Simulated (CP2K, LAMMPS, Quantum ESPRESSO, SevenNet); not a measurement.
# Bulk modulus two ways: amorphous 32Ga2O3-68GeO2 (mol %) (69 atoms), QE, PBE

The cell holds 69 atoms (12 Ga, 13 Ge and 44 O). Recipe: 69 atoms (12 Fe, 13 Ge, 44 O) placed at random at 3.75 g/cm³, melted at 5000 K for 10 ps at fixed volume with the Morse and Coulomb pair potential with partial charges (Pedone, Malavasi, Menziani, Cormack and Segre, J. Phys. Chem. B 110, 11780 (2006)). Quenched from 5000 K to 300 K at 20 K/ps and fixed volume, held 5 ps, then minimised at fixed cell. Then Fe was replaced by Ga and the cell scaled by 1.006 (the potential has no terms for the new elements, so the cell is a start for a DFT relaxation). Then the atoms were relaxed with SevenNet l3i5 in the fixed cell. Then the atoms were relaxed with CP2K double zeta, PBE.

Calculated with Quantum ESPRESSO 7.5: PBE; plane waves, SSSP efficiency, 70/560 Ry; k-points Γ. The cell is scaled evenly by ±3 % in volume, and CP2K double zeta, PBE relaxes the atoms at each volume before the single point.

```
volume (Å³/atom)  energy less the middle row's (meV/atom)  pressure (GPa)
          14.673                                   -9.811          -3.866
          15.127                                    0.000          -5.305
          15.581                                   13.848          -6.616
```

Task: Find the bulk modulus at the middle volume from the pressures and from the energies, and check the printed pressure against the slope of the energy (1 meV/Å³ = 0.16022 GPa).

Worked:

The step is h = 0.4538 Å³. From pressures: B = −V dP/dV = 15.127 × (-3.866 − (-6.616)) / (2 × 0.4538) = 45.8 GPa.

From energies: B = V d²E/dV² = 15.127 × (-9.811 + (13.848)) / 0.4538² = 296.5 meV/Å³ = 47.5 GPa.

Slope: P = −dE/dV = −(13.848 − (-9.811)) / (2 × 0.4538) = -26.1 meV/Å³ = -4.18 GPa, against -5.30 GPa printed.

The two moduli agree within 4 %.

A central difference over ±3 % overstates P by about B(1 + B′)(0.03)²/6, some 0.03 GPa for B′ = 4, which is small against the gap found. The atoms follow CP2K double zeta, PBE, so this level's forces do work along the path, which enters the energies but not the printed pressures. A stress printed at a finite cutoff holds the number of plane waves fixed and tends to come out low, which is the sign found here.

Limits: three points, a static cell at zero temperature, the cell shape held; the modulus is that at -5.3 GPa, not at zero pressure.

Measured cost of this study's runs, whether or not they are used above (Ga12Ge13O44, 69 atoms), on shared hosts:

| program | run | level | k-mesh | basis | hardware | runs | wall time |
| --- | --- | --- | --- | --- | --- | --- | --- |
| Quantum ESPRESSO's pw.x | SCF | PBE | 1×1×1 | – | 4 MPI ranks of Arm Neoverse V2 | 3 | 4.5 to 4.9 min each |

[Logs are printed without paths, hosts, clocks, repeated set-up lines and the standing remarks that a program may print on its own settings, such as how far it seeks lower states.]

[Hosts, paths, dates, database ids (printed as entryN), source tags and the programs' standing remarks are cut or masked in the printed files.]
